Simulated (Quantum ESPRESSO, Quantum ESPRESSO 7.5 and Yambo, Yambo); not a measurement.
**BaO2 (I4/mmm): Bethe-Salpeter spectra with Yambo**

Aim: the absorption spectrum of BaO2 (I4/mmm) with electron-hole interaction, and what each part of the kernel does.

Main program and level: Quantum ESPRESSO 7.5 and Yambo 5.3.0; LDA and many-body steps on it, plane waves.

## 1. Starting point

The structure is tetragonal, space group I4/mmm (No. 139). Conventional cell: a = 3.802 Å, b = 3.802 Å, c = 6.779 Å, α = 90.00°, β = 90.00°, γ = 90.00°. Ba has 10 O at 2.66 to 2.79 Å nearest. O has 1 O at 1.46 Å and 5 Ba at 2.66 to 2.79 Å nearest. Farther neighbours and most contacts between anions are not listed.

Geometry: measured (diffraction); atoms relaxed with LDA. The runs that relaxed it are not among those shown. Spin-orbit coupling is left out unless a step names it.

## 2. Empty states on the mesh, 4×4×4 mesh, 122 bands

This step: Quantum ESPRESSO 7.5; DFT, LDA, plane waves, norm-conserving pseudopotentials.

The sums over transitions need many empty states on a uniform mesh; this step solves for them.

The input, pw.in:

```
&control
  calculation = 'nscf'
  prefix = 'x'
  outdir = 'o'
  pseudo_dir = 'pseudo'
/
&system
  ibrav = 0
  nat = 3
  ntyp = 2
  ecutwfc = 72.0
  nbnd = 122
  force_symmorphic = .true.
/
&electrons
  conv_thr = 1e-9
  electron_maxstep = 80
  diago_full_acc = .true.
  diago_thr_init = 5e-6
/
ATOMIC_SPECIES
  Ba 137.33 Ba.upf
  O 15.999 O.upf
CELL_PARAMETERS angstrom
  -1.9008000000 1.9008000000 3.3893000000
  1.9008000000 -1.9008000000 3.3893000000
  1.9008000000 1.9008000000 -3.3893000000
ATOMIC_POSITIONS crystal
  Ba 0.0000000000 0.0000000000 0.0000000000
  O 0.3922959898 0.3922959898 0.0000000000
  O 0.6077040102 0.6077040102 0.0000000000
K_POINTS automatic
  4 4 4 0 0 0
```

On the command line:

```bash
OMP_NUM_THREADS=1 mpirun -n 4 pw.x -nk 4 -in pw.in > pw.out
```

The log of the run:

```text
Program PWSCF v.7.5 starts

     This program is part of the open-source Quantum ESPRESSO suite
     for quantum simulation of materials; please cite
         "P. Giannozzi et al., J. Phys.:Condens. Matter 21 395502 (2009);
         "P. Giannozzi et al., J. Phys.:Condens. Matter 29 465901 (2017);
         "P. Giannozzi et al., J. Chem. Phys. 152 154105 (2020);
     in publications or presentations arising from this work. More details at

     Atomic positions and unit cell read from directory:
     o/x.save/

     Message from routine setup:
[...]
k =-0.5690-0.5690 0.0000 (  3426 PWs)   bands (ev):

[...]
68.5806  69.0829  70.2867  70.4005  70.9319  70.9439  71.1556  73.5677
     [... 4 further rows ...]
    92.9493  93.0240  93.6563  94.0827  94.2284  94.6806  95.1233  96.0815
    96.2957  97.3236

          k = 0.2845 0.0000 0.1595 (  3403 PWs)   bands (ev):

     [... further k-points ...]

     highest occupied, lowest unoccupied level (ev):     8.6013   10.5066

     XML data file, pseudopotentials, collected wavefunctions

=------------------------------------------------------------------------------=
   JOB DONE.
=------------------------------------------------------------------------------=
```

Wall time 16 s (4 MPI ranks of Intel Xeon Platinum 8259CL at 2.50GHz (Skylake/Cascade Lake), shared host); peak memory 0.37 GiB.

Numbers from this step:

```
gap                                                           : 1.905 eV
k of the valence top                                          : -0.5, -0.5, -0.5
k of the conduction bottom                                    : -0.5, -0.5, -0.5
least direct gap                                              : 1.905 eV
k points computed                                             : 13
lowest point of the top converged band, above the valence top : 86.8358 eV
```

On this mesh the gap is 1.905 eV.

The density comes from a self-consistent run that is not shown.

## 3. Conversion and set-up

This step: Yambo 5.3.0; conversion and set-up on LDA, plane waves, norm-conserving pseudopotentials.

The states are converted to the many-body program's format and the q mesh is built.

On the command line:

```bash
(cd o/x.save; p2y > p2y.log; mv SAVE ../..); yambo > setup.log
```

The log of the run:

```text
 Yambo, version 5.3.0

 [02] CORE Variables Setup
 =========================

  [02.01] Unit cells
  ==================

  Cell kind             :  Unknown
  Atoms in the cell     :  Ba  O
  number of Ba atoms    :  1
  number of O  atoms    :  2

  List of atomic masses
  Mass of Ba    :  137.3300
  Mass of O     :  15.99900

  List of atomic coordinates    : [cc]
  Ba1       :  0.000000  0.000000  0.000000  order 1
  O1       :  0.33155E-16  0.33155E-16   5.0252      order 2
  O2       : -0.19374E-15 -0.19374E-15   7.7845      order 3

[...]
Q [ 1]         [rlu]:  0.000000  0.000000  0.000000
 Q [ 2]         [rlu]: -0.79743E-17  0.14230E-16  0.25000
 Q [ 3]         [rlu]:  0.15949E-16 -0.28460E-16 -0.50000
[...]
Q [ 8]         [rlu]:  0.250000  0.250000  0.250000
 Q [ 9]         [rlu]:  0.250000  0.250000 -0.250000
 Q [10]         [rlu]:  0.250000  0.500000 -0.500000
 Q [11]         [rlu]:  0.250000 -0.250000  0.250000
 Q [12]         [rlu]:  0.250000  0.750000 -0.500000
 Q [13]         [rlu]:  0.500000  0.500000 -0.500000

  [03.01] X indexes
  =================

   [03.01.01] Sigma indexes
   ========================

 [06] Game Over & Game summary
```

## 4. Screening and self-energy, 4×4×4 mesh, 122 bands, screening to 163.3 eV

G0W0 replaces the xc potential by the self-energy, built once from these orbitals. Only a window of levels is corrected, while the sums run over the empty bands that the input names.

This step: G0W0 on LDA, plane waves, norm-conserving pseudopotentials.

The input, gw1.in:

```
HF_and_locXC
gw0
dyson
ppa
em1d
rim_cut
RandQpts= 1000000
RandGvec= 1 RL
EXXRLvcs= 72 Ry
VXCRLvcs= 288 Ry
Chimod= "HARTREE"
% BndsRnXp
 1 | 122 |
%
NGsBlkXp= 12 Ry
% LongDrXp
 1 | 1 | 1 |
%
% GbndRnge
 1 | 122 |
%
DysSolver= "n"
ExtendOut
PPAPntXp= 27.21138 eV
% QPkrange
 1 | 13 | 10 | 14 |
%
```

On the command line:

```bash
OMP_NUM_THREADS=1 mpirun -n 4 yambo -F gw1.in -J gw1 -C gw1 > gw1.log
```

The log of the run:

```text
 Yambo, version 5.3.0

 [02] CORE Variables Setup
 =========================

  [... cell, symmetries and grids as in the set-up ...]

  [02.05] Energies & Occupations
  ==============================

  [X] === General ===
  [X] Electronic Temperature                        :  0.000000  0.000000 [eV K]
  [X] Bosonic    Temperature                        :  0.000000  0.000000 [eV K]
  [X] Finite Temperature mode                       : no
  [X] El. density                                   :  0.44914E+24 [cm-3]
[...]
Sc/G damping                                     :  0.100000 ev
   Sc bands terminator                              : no
   Sx RL components                                 :   3401

   QP @ state[ 1 ] K range                          :   1  13
   QP @ state[ 1 ] b range                          :  10  14
   GF energies kind                                 : Slater exchange(X)+Perdew & Wang(C)
   GF WF`s kind                                     : Slater exchange(X)+Perdew & Wang(C)
   Xs energies kind                                 : Slater exchange(X)+Perdew & Wang(C)
   Xs WF`s kind                                     : Slater exchange(X)+Perdew & Wang(C)

 [11] Game Over & Game summary
```

This step gave:

```yaml
g0w0_gap_on_the_mesh: 3.783 eV
starting_gap_on_the_mesh: 1.905 eV
k_of_the_valence_top: -0.5, -0.5, -0.5
k_of_the_conduction_bottom: -0.5, -0.5, -0.5
least_direct_g0w0_gap_on_the_computed_points: 3.783 eV
```

The gap on the mesh goes from 1.91 eV to 3.78 eV, a correction of +1.88 eV.

The gap opens by 1.878 eV; the next steps shift the empty bands rigidly by 1.878 eV.

## 5. Excitons

Optical absorption needs the electron-hole interaction, solved here in a basis of vertical transitions on the mesh.

This step: Bethe-Salpeter equation on LDA with a scissors shift, plane waves, norm-conserving pseudopotentials.

The input, bse3.in:

```
optics
bss
bse
em1s
dipoles
rim_cut
RandQpts= 1000000
RandGvec= 1 RL
Chimod= "HARTREE"
BSKmod= "SEX"
BSEmod= "resonant"
BSSmod= "d"
BSENGexx= 30 Ry
BSENGBlk= 6 Ry
% BSEQptR
 1 | 1 |
%
% BSEBands
 8 | 14 |
%
% BEnRange
 0 | 9 | eV
%
% BDmRange
 0.1 | 0.1 | eV
%
BEnSteps= 181
% BLongDir
 1 | 0 | 0 |
%
% BndsRnXs
 1 | 62 |
%
NGsBlkXs= 6 Ry
% LongDrXs
 1 | 1 | 1 |
%
% KfnQP_E
 1.878 | 1.0 | 1.0 |
%
WRbsWF
```

On the command line:

```bash
OMP_NUM_THREADS=1 mpirun -n 4 yambo -F bse3.in -J bse3 -C bse3 > bse3.log
```

The log of the run:

```text
 Yambo, version 5.3.0

 [02] CORE Variables Setup
 =========================

  [... cell, symmetries and grids as in the set-up ...]

  [02.05] Energies & Occupations
  ==============================

  [X] === General ===
  [X] Electronic Temperature                        :  0.000000  0.000000 [eV K]
  [X] Bosonic    Temperature                        :  0.000000  0.000000 [eV K]
  [X] Finite Temperature mode                       : no
  [X] El. density                                   :  0.44914E+24 [cm-3]
  [X] Fermi Level                                   :  8.601284 [eV]

  [X] === Gaps and Widths ===
  [X] Conduction Band Min                           :  1.905294 [eV]
  [X] Valence Band Max                              :  0.000000 [eV]
  [X] Filled Bands                                  :  11
  [X] Empty Bands                                   :   12  122
  [X] Direct Gap                                    :  1.905294 [eV]
  [X] Direct Gap localized at k                     :  13
  [X] Indirect Gap                                  :  1.905294 [eV]
  [X] Indirect Gap between kpts                     :  13  13
  [X] Last valence band width                       :  1.250957 [eV]
  [X] 1st conduction band width                     :  3.167096 [eV]

 [03] Transferred momenta grid and indexing
 ==========================================

 [BZ sampling] Q-grid is User defined and/or read from the database

 IBZ Q-points                                      :  13
 BZ  Q-points                                      :   64

 K/Q-points units:
 rlu = crystal or reduced units; cc = cartesian coordinates; iku = interal k-units

 Q [ 1]         [rlu]:  0.000000  0.000000  0.000000
 Q [ 2]         [rlu]: -0.79743E-17  0.14230E-16  0.25000
 Q [ 3]         [rlu]:  0.15949E-16 -0.28460E-16 -0.50000
 Q [ 4]         [rlu]:  0.36515E-16  0.25000     -0.36515E-16
 Q [ 5]         [rlu]:  0.36515E-16  0.25000      0.25000
 Q [ 6]         [rlu]:  0.96727E-16 -0.50000     -0.96727E-16
 Q [ 7]         [rlu]:  0.96727E-16 -0.50000      0.25000
 Q [ 8]         [rlu]:  0.250000  0.250000  0.250000
 Q [ 9]         [rlu]:  0.250000  0.250000 -0.250000
 Q [10]         [rlu]:  0.250000  0.500000 -0.500000
 Q [11]         [rlu]:  0.250000 -0.250000  0.250000
 Q [12]         [rlu]:  0.250000  0.750000 -0.500000
 Q [13]         [rlu]:  0.500000  0.500000 -0.500000

  [03.01] X + BSE indexes
  =======================

   [03.01.01] Sigma indexes
   ========================

 [04] Coloumb potential Random Integration (RIM)
 ===============================================

  [04.01] RIM initialization
  ==========================

  * Diagonal components only detected *

  8 x (sBL volume)        :  0.093802 [a.u.]
  sBZ random points       :  1000000
  Points outside the sBZ  :   7993163
  RL volume               :  0.750413 [a.u.]
  Integrated volume       :  0.751055 [a.u.]

  [04.02] RIM integrals
  =====================

  Gamma point sphere radius             :  0.082418 [a.u.]
  Points outside the sphere             :   800217
  [Int_sBZ(q=0) 1/q^2]*(Vol_sBZ)^(-1/3) =:  7.759138
                                 should be <:  7.795600

  Summary of Coulomb integrals for non-metallic bands |Q|[au] RIM/Bare

  Q [1] 0.100000E-4 0.995323 * Q [9] 0.245251 1.043437
  Q [4] 0.250691 1.067829 * Q [2] 0.309221 1.067486
  Q [7] 0.394672 1.028463 * Q [10] 0.427951 1.018125
  Q [11] 0.437305 1.026518 * Q [13] 0.490502 1.010817
  Q [6] 0.501382 1.018036 * Q [5] 0.504065 1.020861
  Q [12] 0.579836 1.010323 * Q [3] 0.618443 1.014978
  Q [8] 0.665297 1.011782

 [WARNING] [Xs] User bands 1-62 break level degeneracy

 [05] External/Internal QP corrections
 =====================================

 [QP_apply] Action to be applied: USER defined scissor

  [05.01]  QP corrections report
  ==============================

  [K+QP] === General ===
  [K+QP] Electronic Temperature                     :  0.000000  0.000000 [eV K]
  [K+QP] Bosonic    Temperature                     :  0.000000  0.000000 [eV K]
[...]
[K+QP] Valence Band Max                           :  0.000000 [eV]
  [K+QP] Filled Bands                               :  11
  [K+QP] Empty Bands                                :   12  122
  [K+QP] Direct Gap                                 :  3.783294 [eV]
  [K+QP] Direct Gap localized at k                  :  13
  [K+QP] Indirect Gap                               :  3.783294 [eV]
  [K+QP] Indirect Gap between kpts                  :  13  13
  [K+QP] Last valence band width                    :  1.250957 [eV]
  [K+QP] 1st conduction band width                  :  3.167096 [eV]

  [coarse-grid] Minimum Bare Gap        [ev]:  1.905294
  [coarse-grid] Minimum Gap Correction  [ev]:  1.878000

  Eqp @ K [ 1]
  -26.34048 -20.78210 -13.96511 -10.97297 -10.97297 -10.95533  -6.55424  -3.70825
  -3.708253 -1.195483 -1.195483  4.972648  6.240272  7.103274  8.891631  9.053202
    9.64449   9.64449  10.70319  17.82136  20.84090  20.84090  22.67961  22.67962
  Eqp @ K [ 2]
  -26.12463 -21.01987 -14.18103 -11.47794 -11.09676 -10.84347  -6.26416  -4.74362
  -3.560023 -1.821995 -0.304045  6.950390  7.593515  8.036732  8.340230  8.617983
    9.34789  10.84620  15.00488  16.50876  18.66682  18.79664  19.91203  20.92700
  Eqp @ K [ 3]
[...]
Eqp @ K [ 4]
[...]
Eqp @ K [ 5]
[...]
Eqp @ K [ 6]
[...]
Eqp @ K [ 7]
[...]
Eqp @ K [ 8]
[...]
Eqp @ K [ 9]
[...]
10.73723  12.62431  12.69640  14.27411  16.98220  19.09820  19.32986  20.07089
   -3.67400    -0.242644E-8   0.00000      3.78329      6.29166      7.58696      9.79746      10.4403
   10.52504  10.52504  12.67574  14.94390  14.94390  17.47709  17.74749  18.24547

 [06] Dipoles
 ============

  [06.01] Setup: observables and procedures
  =========================================

  [WARNING] [r,Vnl^pseudo] included in position and velocity dipoles.

  [WARNING] In case H contains other non local terms, these are neglected

 [07] Static Dielectric Matrix
 =============================

 [WR./bse3//ndb.em1s]------------------------------------------------------------
  Brillouin Zone Q/K grids (IBZ/BZ)                :   13   64   13   64
  RL vectors                                       :   5195 [WF]
  Coulomb cutoff potential                         : none
  Electronic Temperature                           :  0.000000 [K]
  Bosonic    Temperature                           :  0.000000 [K]
  Static diel. fun.  energies                      : Slater exchange(X)+Perdew & Wang(C)
  wavefunctions                                    : Slater exchange(X)+Perdew & Wang(C)
  Global Gauge                                     : length
  X matrix size                                    :   89
  X band range                                     :    1   62
  X e/h energy range                               : -1.000000 -1.000000 [eV]
  X Time ordering                                  : T
  X Hxc Kernel                                     : HARTREE
  X Drude frequency                                :  0.000000  0.000000
  X poles                                          :  100.0000 [o/o]
  RL vectors in the sum                            :   5195
  [r,Vnl] included                                 : yes
  Field direction                                  :  0.577350E-5  0.577350E-5  0.577350E-5
  BZ energy Double Grid                            : no
  BZ energy DbGd points                            : 0
  BZ Q point size factor                           : -1.000000
  X Optical Averaged directions                    : none

 [08] Bethe Salpeter Equation driver
 ===================================

  [08.01] Bethe Salpeter Equation @q1
  ===================================

   [08.01.01] Transition pre-analysis @q1
   ======================================

   [08.01.02] Transition Groups build-up @q1
   =========================================

   [BSK] Transition groups (total):  26
   [BSK] Size (resonant):   768
   [BSK]         (total):   768
   [BSK] N. of matrices :  1

   [08.01.03] Loading Dipoles @q1
   ==============================

   [08.01.04] Independent Particles properties @q1
   ===============================================

   ==========================================================

   [BSE] Exchange components :   919
   [BSE] Correlation components :    89   739

    [08.01.05.01] Screened interaction header I/O
    =============================================

    [08.01.05.02] Main kernel loop
    ==============================

    [08.01.05.03] Wave-Function Phases
    ==================================

    [BSE] WF phases found       :  64.42308 [o/o]

   [08.01.06] BSE solver(s) @q1
   ============================

   [08.01.07] Diago Solver @q1
   ===========================

 [11] Game Over & Game summary
```

This step gave:

| Quantity | Value |
| --- | --- |
| transitions in the window | 768 |
| direct gap of the transition levels | 3.783 eV |
| lowest state | 3.049 eV |
| first strong exciton (over a fiftieth of the strongest listed) | 3.885 eV |
| binding of the lowest state below the direct gap | 0.7346 eV |
| Coulomb term of one mesh cell | 0.7786 eV |

The binding is 0.94 times the screened Coulomb term of one mesh cell (0.78 eV), so it is not shown settled.

The lowest state lies at 3.049 eV, 0.735 eV under the direct gap.

Lines within 3 meV are set at the lowest of them, and the highest group, which the list may cut short, is left out. Exciton lines, with heights relative to the strongest:

```
position (eV)  lines merged  strength, relative
        3.049             2                 0.0
        3.885             2                 100
        4.033             2                 0.0
        4.154             2                  18
        4.585             1                 0.0
        4.622             1                 0.0
        4.625             2                 0.0
        4.688             4                  65
        4.718             1                 0.0
        4.732             1                 0.0
        4.763             1                 0.0
        4.823             2                 0.0
        4.836             2                 9.3
```

The ε₂ has structure finer than the step of the table below, so its rows give means over 0.25 eV, whole bins alone (the curve runs from 0 to 9 eV). Peaks (eV: height): BSE 6.200: 7.89, 6.800: 3.43, 7.200: 3.05; no electron-hole interaction 7.050: 2.57, 8.000: 8.16.

Field along x; broadening 0.1 eV; transition window only. Limits: finite bands, cutoff and mesh; no spin-orbit coupling; exciton not shown settled in the k mesh. ε₂ against photon energy; means over each step:

```
photon energy (eV)      BSE  no electron-hole interaction
              0.25  0.00767                       0.00520
              0.50  0.00834                       0.00556
              0.75  0.00911                       0.00596
              1.00   0.0100                       0.00641
              1.25   0.0111                       0.00692
              1.50   0.0123                       0.00749
              1.75   0.0138                       0.00814
              2.00   0.0157                       0.00890
              2.25   0.0180                       0.00977
              2.50   0.0211                        0.0108
              2.75   0.0255                        0.0120
              3.00   0.0323                        0.0135
              3.25   0.0451                        0.0154
              3.50   0.0815                        0.0178
              3.75    0.333                        0.0210
              4.00    0.425                        0.0256
              4.25    0.203                        0.0330
              4.50    0.250                        0.0486
              4.75    0.576                         0.108
              5.00    0.532                         0.160
              5.25    0.760                         0.614
              5.50    0.503                         0.765
              5.75     1.05                         0.586
              6.00     3.56                         0.301
              6.25     6.27                         0.252
              6.50     2.33                         0.258
              6.75     2.86                         0.554
              7.00     2.09                          1.81
              7.25     2.51                          1.48
              7.50    0.922                          1.36
              7.75    0.729                          2.72
              8.00    0.763                          6.49
              8.25    0.830                          2.65
              8.50    0.569                          2.15
              8.75    0.566                          1.67
```

[end of part 1 of 4]

[Paths, hosts, dates, memory and timing lines, banners, echoed tables and standing remarks are left out of the program output.]

[Logs are printed without paths, hosts, clocks, repeated set-up lines and the standing remarks that a program may print on its own settings, such as how far it seeks lower states.]

[Runs of the session that timed out or met a known fault of the program may be left out.]

[Hosts, paths, dates, database ids (printed as entryN), source tags and the programs' standing remarks are cut or masked in the printed files.]
